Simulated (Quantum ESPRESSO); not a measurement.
## Energy-loss spectra of BP at finite momentum

What would EELS show for BP at finite q?

Program: Quantum ESPRESSO 7.5. Level of theory: DFT, PBE, plane waves with norm-conserving potentials (PseudoDojo), scalar-relativistic, Liouville-Lanczos linear response at finite momentum transfer. Results are calculated unless marked as measured.

## 1. The structure

Symmetry: F-43m, No. 216, cubic system. Conventional cell: a = 4.538 Å, b = 4.538 Å, c = 4.538 Å, α = 90.00°, β = 90.00°, γ = 90.00°. P has 4 B at 1.97 Å nearest. B has 4 P at 1.97 Å nearest. Farther neighbours are not listed.

Structure file:

```cif
data_structure
_symmetry_space_group_name_H-M 'P 1'
_symmetry_Int_Tables_number 1
_cell_length_a 3.2089
_cell_length_b 3.2089
_cell_length_c 3.2089
_cell_angle_alpha 60.000
_cell_angle_beta 60.000
_cell_angle_gamma 60.000
_cell_volume 23.36
loop_
_atom_site_label
_atom_site_type_symbol
_atom_site_fract_x
_atom_site_fract_y
_atom_site_fract_z
_atom_site_occupancy
P1 P 0.75000 0.75000 0.75000 1
B2 B 0.00000 0.00000 0.00000 1
```

## 2. Ground state

The self-consistent density comes first; it also tells whether there is a gap, which decides the occupations and the need for a Drude term.

This step: DFT, PBE, plane waves with norm-conserving potentials (PseudoDojo), scalar-relativistic, ground state (Quantum ESPRESSO 7.5).

Contents of scf.in:

```
&control
  calculation = 'scf'
  prefix = 'x'
  outdir = './tmp'
  pseudo_dir = './'
  verbosity = 'high'
/
&system
  ibrav = 0
  nat = 2
  ntyp = 2
  ecutwfc = 70
  occupations = 'smearing'
  smearing = 'fd'
  degauss = 0.003675
  nbnd = 8
/
&electrons
  conv_thr = 1e-09
  electron_maxstep = 100
/
ATOMIC_SPECIES
  P 1.0 P.upf
  B 1.0 B.upf
CELL_PARAMETERS angstrom
  0.000000000000 2.269000000000 2.269000000000
  2.269000000000 0.000000000000 2.269000000000
  2.269000000000 2.269000000000 0.000000000000
ATOMIC_POSITIONS crystal
  P 0.750000000000 0.750000000000 0.750000000000
  B 0.000000000000 0.000000000000 0.000000000000
K_POINTS automatic
  8 8 8 0 0 0
```

Launch:

```sh
mpirun -n 4 pw.x -nk 4 -in scf.in
```

What it wrote:

```text
for quantum simulation of materials; please cite

     using ibrav=0 with symmetry is DISCOURAGED, use correct ibrav instead

     G-vector sticks info
     --------------------
     sticks:   dense  smooth     PW     G-vecs:    dense   smooth      PW
     Sum         703     703    211                12387    12387    2109

     Using Slab Decomposition

     bravais-lattice index     =            0
     lattice parameter (alat)  =       6.0638  a.u.
[...]
hartree contribution      =       1.26169359 Ry
     xc contribution           =      -6.64453832 Ry
     ewald contribution        =     -20.98323954 Ry

     convergence has been achieved in   8 iterations

     XML data file, charge density, pseudopotentials, collected wavefunctions

                                        0.00s GPU  (     252 calls)

=------------------------------------------------------------------------------=
   JOB DONE.
=------------------------------------------------------------------------------=
[key lines of the parts left out:]
!    total energy              =     -19.79352944 Ry
the Fermi energy is     9.8611 ev
```

Run time: 2.2 s. Hardware: 4 MPI ranks of Arm Neoverse V2, shared host; peak memory 0.05 GiB; 8.4 s of CPU time.

Read-outs, printed or worked out from the files:

* total energy: -19.79 Ry
* gap on the k-mesh: 1.280 eV
* direct gap on the mesh: 3.407 eV

There is a gap, 1.28 eV on this mesh (points off the mesh can give less).

## 3. Ground state with the final occupations

With the gap or the metal settled, the ground state is repeated with the fitting occupations, and the later steps take its density.

scf.in: that of step 2 with these lines changed.

```diff
@@ -12,6 +12,3 @@
   ecutwfc = 70
-  occupations = 'smearing'
-  smearing = 'fd'
-  degauss = 0.003675
-  nbnd = 8
+  occupations = 'fixed'
 /
```

Launch:

```sh
mpirun -n 4 pw.x -nk 4 -in scf.in
```

What it wrote:

```text
[banner, memory and clock lines left out]

     using ibrav=0 with symmetry is DISCOURAGED, use correct ibrav instead

     G-vector sticks info

     bravais-lattice index     =            0
     lattice parameter (alat)  =       6.0638  a.u.
     unit-cell volume          =     157.6631 (a.u.)^3
     number of atoms/cell      =            2
     number of atomic types    =            2
     number of electrons       =         8.00
     number of Kohn-Sham states=            4
[...]
!    total energy              =     -19.79352944 Ry
     estimated scf accuracy    <          9.2E-10 Ry

     The total energy is the sum of the following terms:
     one-electron contribution =       6.57254981 Ry
     hartree contribution      =       1.26170107 Ry
     xc contribution           =      -6.64454077 Ry
     ewald contribution        =     -20.98323954 Ry

     convergence has been achieved in  19 iterations

     XML data file, charge density, pseudopotentials, collected wavefunctions

                                        0.00s GPU  (     742 calls)
```

It took 3.2 s on 4 MPI ranks; peak memory 0.05 GiB; 12 s of CPU time.

## 4. Loss function, TDDFT

The inverse dielectric function at finite momentum is what electrons and inelastic X-rays measure.

This step: DFT, PBE, plane waves with norm-conserving potentials (PseudoDojo), scalar-relativistic, Liouville-Lanczos linear response at finite momentum transfer (Quantum ESPRESSO 7.5).

Contents of eels.in:

```
&lr_input
  prefix = 'x'
  outdir = './tmp'
  restart = .false.
/
&lr_control
  calculator = 'lanczos'
  itermax = 300
  q1 = 0.15321
  q2 = 0.0
  q3 = 0.0
  approximation = 'TDDFT'
  pseudo_hermitian = .true.
/
```

Contents of spectrum.in:

```
&lr_input
  prefix = 'x'
  outdir = './tmp'
  eels = .true.
  itermax0 = 300
  itermax = 20000
  extrapolation = 'osc'
  epsil = 0.02205
  units = 1
  start = 0.0
  end = 40
  increment = 0.08
/
```

Launch:

```sh
mpirun -n 4 turbo_eels.x -nk 4 -in eels.in
turbo_spectrum.x -in spectrum.in
```

What it wrote:

```text
[banner, memory and clock lines left out]

     IMPORTANT: XC functional enforced from input :
     Exchange-correlation= PBE
                           (   1   4   3   4   0   0   0)
     Any further DFT definition will be discarded

     G-vector sticks info

     I. Timrov, N. Vast, R. Gebauer, and S. Baroni,
     Electron energy loss and inelastic x-ray scattering cross sections
     from time-dependent density-functional perturbation theory
     Phys. Rev. B 88, 064301 (2013); ibid. 91, 139901 (2015).

     I. Timrov, N. Vast, R. Gebauer, and S. Baroni,
     to time-dependent density-functional perturbation theory
     Comp. Phys. Commun. 196, 460 (2015).

     O. Motornyi, N. Vast, I. Timrov, O. Baseggio, S. Baroni, and A. Dal Corso
     Electron energy loss spectroscopy of bulk gold with ultrasoft
     pseudopotentials and the Liouville-Lanczos method
     Phys. Rev. B  102, 035156 (2020).

     Using the TDDFT approximation

     Transferred momentum: q = (   0.15321   0.00000   0.00000  ) in units 2*pi/a

     G-vector sticks info

     bravais-lattice index     =            0
     lattice parameter (alat)  =       6.0638  a.u.
     unit-cell volume          =     157.6631 (a.u.)^3
     number of atoms/cell      =            2
     number of atomic types    =            2
     number of electrons       =         8.00
     number of Kohn-Sham states=            4
     kinetic-energy cutoff     =      70.0000  Ry
     charge density cutoff     =     280.0000  Ry
     Exchange-correlation= PBE
                           (   1   4   3   4   0   0   0)

     celldm(1)=   6.063849  celldm(2)=   0.000000  celldm(3)=   0.000000
     celldm(4)=   0.000000  celldm(5)=   0.000000  celldm(6)=   0.000000

     crystal axes: (cart. coord. in units of alat)
               a(1) = (   0.000000   0.707107   0.707107 )
               a(2) = (   0.707107   0.000000   0.707107 )
               a(3) = (   0.707107   0.707107   0.000000 )

     reciprocal axes: (cart. coord. in units 2 pi/alat)
               b(1) = ( -0.707107  0.707107  0.707107 )
               b(2) = (  0.707107 -0.707107  0.707107 )
               b(3) = (  0.707107  0.707107 -0.707107 )

     ./P.upf
     Pseudo is Norm-conserving + core correction, Zval =  5.0
     Generated using ONCVPSP code by D. R. Hamann
     Using radial grid of 1298 points,  6 beta functions with:
                l(1) =   0
                l(2) =   0
                l(3) =   1
                l(4) =   1
                l(5) =   2
                l(6) =   2

     ./B.upf
     Pseudo is Norm-conserving + core correction, Zval =  3.0
     Generated using ONCVPSP code by D. R. Hamann
     Using radial grid of 1534 points,  4 beta functions with:
                l(1) =   0
                l(2) =   0
                l(3) =   1
                l(4) =   1

     atomic species   valence    mass     pseudopotential
     P                 5.00     1.00000     P ( 1.00)
     B                 3.00     1.00000     B ( 1.00)

     24 Sym. Ops. (no inversion) found

   Cartesian axes

     site n.     atom                  positions (alat units)
         1        P      tau(   1) = (   1.0606602   1.0606602   1.0606602  )
         2        B      tau(   2) = (   0.0000000   0.0000000   0.0000000  )

     number of k points=   328

     Number of k-points >= 100: set verbosity='high' to print them.

     Dense  grid:    12387 G-vectors     FFT dimensions: (  36,  36,  36)

     The potential is recalculated from file :

     Starting wfcs are    8 atomic wfcs

     Band Structure Calculation
     Davidson diagonalization with overlap

     ethr =  1.00E-11,  avg # of iterations = 14.8

     End of band structure calculation

     Number of k-points >= 100: set verbosity='high' to print the bands.

     highest occupied level (ev):     9.2414

     XML data file, pseudopotentials, collected wavefunctions

     bravais-lattice index     =            0
     lattice parameter (a_0)   =       6.0638  a.u.
     unit-cell volume          =     157.6631 (a.u.)^3
     number of atoms/cell      =            2
     number of atomic types    =            2
     kinetic-energy cut-off    =      70.0000  Ry
     charge density cut-off    =     280.0000  Ry
     Exchange-correlation= PBE
                           (   1   4   3   4   0   0   0)

     celldm(1)=    6.06385  celldm(2)=    0.00000  celldm(3)=    0.00000
     celldm(4)=    0.00000  celldm(5)=    0.00000  celldm(6)=    0.00000

     crystal axes: (cart. coord. in units of a_0)
               a(1) = (  0.0000  0.7071  0.7071 )
               a(2) = (  0.7071  0.0000  0.7071 )
               a(3) = (  0.7071  0.7071  0.0000 )

     reciprocal axes: (cart. coord. in units 2 pi/a_0)
               b(1) = ( -0.7071  0.7071  0.7071 )
               b(2) = (  0.7071 -0.7071  0.7071 )
               b(3) = (  0.7071  0.7071 -0.7071 )

     Atoms inside the unit cell:

   Cartesian axes

     site n.  atom      mass           positions (a_0 units)
        1     P       1.0000   tau( 1) = (    1.06066    1.06066    1.06066  )
        2     B       1.0000   tau( 2) = (    0.00000    0.00000    0.00000  )

      4 Sym.Ops. (no q -> -q+G )

                                    s                        frac. trans.

      isym =  1     identity

 cryst.   s( 1) = (     1          0          0      )
                  (     0          1          0      )
                  (     0          0          1      )

 cart.    s( 1) = (  1.0000000 -0.0000000  0.0000000 )
                  ( -0.0000000  1.0000000  0.0000000 )
                  ( -0.0000000  0.0000000  1.0000000 )

 cryst.   s( 2) = (    -1          0          0      )
                  (    -1          0          1      )
                  (    -1          1          0      )

 cart.    s( 2) = (  1.0000000  0.0000000 -0.0000000 )
                  ( -0.0000000 -1.0000000 -0.0000000 )
                  ( -0.0000000 -0.0000000 -1.0000000 )

 cryst.   s( 3) = (    -1          0          0      )
                  (    -1          1          0      )
                  (    -1          0          1      )

 cart.    s( 3) = (  1.0000000 -0.0000000  0.0000000 )
                  ( -0.0000000 -0.0000000 -1.0000000 )
                  ( -0.0000000 -1.0000000 -0.0000000 )

 cryst.   s( 4) = (     1          0          0      )
                  (     0          0          1      )
                  (     0          1          0      )

 cart.    s( 4) = (  1.0000000  0.0000000 -0.0000000 )
                  ( -0.0000000  0.0000000  1.0000000 )
                  ( -0.0000000  1.0000000  0.0000000 )

     G cutoff =  260.7925  (  12387 G-vectors)     FFT grid: ( 36, 36, 36)
     number of k points=   328
                       cart. coord. in units 2pi/a_0
        k(    1) = (   0.0000000   0.0000000   0.0000000), wk =   0.0039062
        k(    2) = (   0.1532100   0.0000000   0.0000000), wk =   0.0000000
        k(    3) = (   0.0883883   0.0883883  -0.0883883), wk =   0.0078125
        k(    4) = (   0.2415983   0.0883883  -0.0883883), wk =   0.0000000
        k(    5) = (   0.1767767   0.1767767  -0.1767767), wk =   0.0078125
        k(    6) = (   0.3299867   0.1767767  -0.1767767), wk =   0.0000000
        k(    7) = (   0.2651650   0.2651650  -0.2651650), wk =   0.0078125
        k(    8) = (   0.4183750   0.2651650  -0.2651650), wk =   0.0000000
        k(    9) = (  -0.3535534  -0.3535534   0.3535534), wk =   0.0078125
        k(   10) = (  -0.2003434  -0.3535534   0.3535534), wk =   0.0000000
        k(   11) = (   0.1767767   0.0000000   0.0000000), wk =   0.0039062
        k(   12) = (   0.3299867   0.0000000   0.0000000), wk =   0.0000000
        k(   13) = (   0.2651650   0.0883883  -0.0883883), wk =   0.0078125
        k(   14) = (   0.4183750   0.0883883  -0.0883883), wk =   0.0000000
        k(   15) = (   0.3535534   0.1767767  -0.1767767), wk =   0.0078125
        k(   16) = (   0.5067634   0.1767767  -0.1767767), wk =   0.0000000
[...]
k(  321) = (   0.1767767  -0.0000000  -0.7071068), wk =   0.0078125
        k(  322) = (   0.3299867  -0.0000000  -0.7071068), wk =   0.0000000
        k(  323) = (  -0.1767767  -0.0000000   0.7071068), wk =   0.0078125
        k(  324) = (  -0.0235667  -0.0000000   0.7071068), wk =   0.0000000
        k(  325) = (  -0.0000000  -0.7071068   0.1767767), wk =   0.0156250
        k(  326) = (   0.1532100  -0.7071068   0.1767767), wk =   0.0000000
        k(  327) = (   0.3535534   0.0000000  -0.7071068), wk =   0.0078125
        k(  328) = (   0.5067634   0.0000000  -0.7071068), wk =   0.0000000

     ./P.upf
     Pseudo is Norm-conserving + core correction, Zval =  5.0
     Generated using ONCVPSP code by D. R. Hamann
     Using radial grid of 1298 points,  6 beta functions with:
                l(1) =   0
                l(2) =   0
                l(3) =   1
                l(4) =   1
                l(5) =   2
                l(6) =   2

     ./B.upf
     Pseudo is Norm-conserving + core correction, Zval =  3.0
     Generated using ONCVPSP code by D. R. Hamann
     Using radial grid of 1534 points,  4 beta functions with:
                l(1) =   0
                l(2) =   0
                l(3) =   1
                l(4) =   1

     LANCZOS LINEAR-RESPONSE SPECTRUM CALCULATION

     Using the pseudo-Hermitian Lanczos algorithm

     Number of Lanczos iterations =    300

     Lanczos iteration:      1
     alpha(00000001)=  0.000000
     beta (00000001)=  0.311800
     gamma(00000001)=  0.311800
     z1=       1  0.000000000000000E+00  0.000000000000000E+00

     Lanczos iteration:      2
     alpha(00000002)=  0.000000
     beta (00000002)=  3.267160
     gamma(00000002)=  3.267160
     z1=       1  0.954346607091145E-01 -0.303562300139296E-16

     Lanczos iteration:      3
     alpha(00000003)=  0.000000
     beta (00000003)= 23.959520
     gamma(00000003)= 23.959520
     z1=       1  0.000000000000000E+00  0.000000000000000E+00

     Lanczos iteration:      4
     alpha(00000004)=  0.000000
     beta (00000004)= 45.127775
     gamma(00000004)= 45.127775
     z1=       1 -0.506687659436621E-01  0.388496037250420E-15

     Lanczos iteration:      5
     alpha(00000005)=  0.000000
     beta (00000005)= 34.586197
     gamma(00000005)= 34.586197
     z1=       1  0.000000000000000E+00  0.000000000000000E+00

     Lanczos iteration:      6
     alpha(00000006)=  0.000000
     beta (00000006)= 38.812564
     gamma(00000006)= 38.812564
     z1=       1  0.451513572349954E-01 -0.104705686276392E-14

     Lanczos iteration:      7
     alpha(00000007)=  0.000000
     beta (00000007)= 30.484483
     gamma(00000007)= 30.484483
     z1=       1  0.000000000000000E+00  0.000000000000000E+00

     Lanczos iteration:      8
     alpha(00000008)=  0.000000
     beta (00000008)= 32.262600
     gamma(00000008)= 32.262600
     z1=       1 -0.426628908036907E-01  0.219868353613897E-14

     Lanczos iteration:      9
     alpha(00000009)=  0.000000
     beta (00000009)= 35.145883
     gamma(00000009)= 35.145883
     z1=       1  0.000000000000000E+00  0.000000000000000E+00

     Lanczos iteration:     10
     alpha(00000010)=  0.000000
     beta (00000010)= 32.976985
     gamma(00000010)= 32.976985
     z1=       1  0.454688306796516E-01 -0.351495908107460E-14

[... 280 further cycles ...]
     Lanczos iteration:    291
     alpha(00000291)=  0.000000
     beta (00000291)= 34.712064
     gamma(00000291)= 34.712064
     z1=       1  0.000000000000000E+00  0.000000000000000E+00

     Lanczos iteration:    292
     alpha(00000292)=  0.000000
     beta (00000292)= 35.205996
     gamma(00000292)= 35.205996
     z1=       1 -0.195199726245423E-02  0.148731023428151E-14

     Lanczos iteration:    293
     alpha(00000293)=  0.000000
     beta (00000293)= 34.817098
     gamma(00000293)= 34.817098
     z1=       1  0.000000000000000E+00  0.000000000000000E+00

     Lanczos iteration:    294
     alpha(00000294)=  0.000000
     beta (00000294)= 35.227028
     gamma(00000294)= 35.227028
     z1=       1  0.192928234560546E-02 -0.176516753416702E-14

     Lanczos iteration:    295
     alpha(00000295)=  0.000000
     beta (00000295)= 34.764993
     gamma(00000295)= 34.764993
     z1=       1  0.000000000000000E+00  0.000000000000000E+00

     Lanczos iteration:    296
     alpha(00000296)=  0.000000
     beta (00000296)= 35.215716
     gamma(00000296)= 35.215716
     z1=       1 -0.190458967675856E-02  0.201638141269665E-14

     Lanczos iteration:    297
     alpha(00000297)=  0.000000
     beta (00000297)= 34.904768
     gamma(00000297)= 34.904768
     z1=       1  0.000000000000000E+00  0.000000000000000E+00

     Lanczos iteration:    298
     alpha(00000298)=  0.000000
     beta (00000298)= 35.177872
     gamma(00000298)= 35.177872
     z1=       1  0.188980340601777E-02 -0.225384964055823E-14

     Lanczos iteration:    299
     alpha(00000299)=  0.000000
     beta (00000299)= 34.664970
     gamma(00000299)= 34.664970
     z1=       1  0.000000000000000E+00  0.000000000000000E+00

     Lanczos iteration:    300
     alpha(00000300)=  0.000000
     beta (00000300)= 35.245339
     gamma(00000300)= 35.245339
     z1=       1 -0.185868492828425E-02  0.245191897791123E-14
     End of Lanczos iterations

     Finished linear response calculation...

                                        0.00s GPU  (     150 calls)
                                        0.00s GPU  (    6150 calls)

     US routines

     EELS routines
                                        0.00s GPU  (     150 calls)
```

It took 73 s on 4 MPI ranks; peak memory 0.1 GiB.

Numbers from this step:

```
f-sum rule violated by                                    : 16.07 %
centre of weight of the strongest loss peak in the window : 22.78 eV
```

(Part 1 of 2 ends here.)

[Machine, clock, banner and «Message from routine» lines are left out of the logs.]

[Logs are printed without paths, hosts, clocks, repeated set-up lines and the standing remarks that a program may print on its own settings, such as how far it seeks lower states.]

[Hosts, paths, dates, database ids (printed as entryN), source tags and the programs' standing remarks are cut or masked in the printed files.]
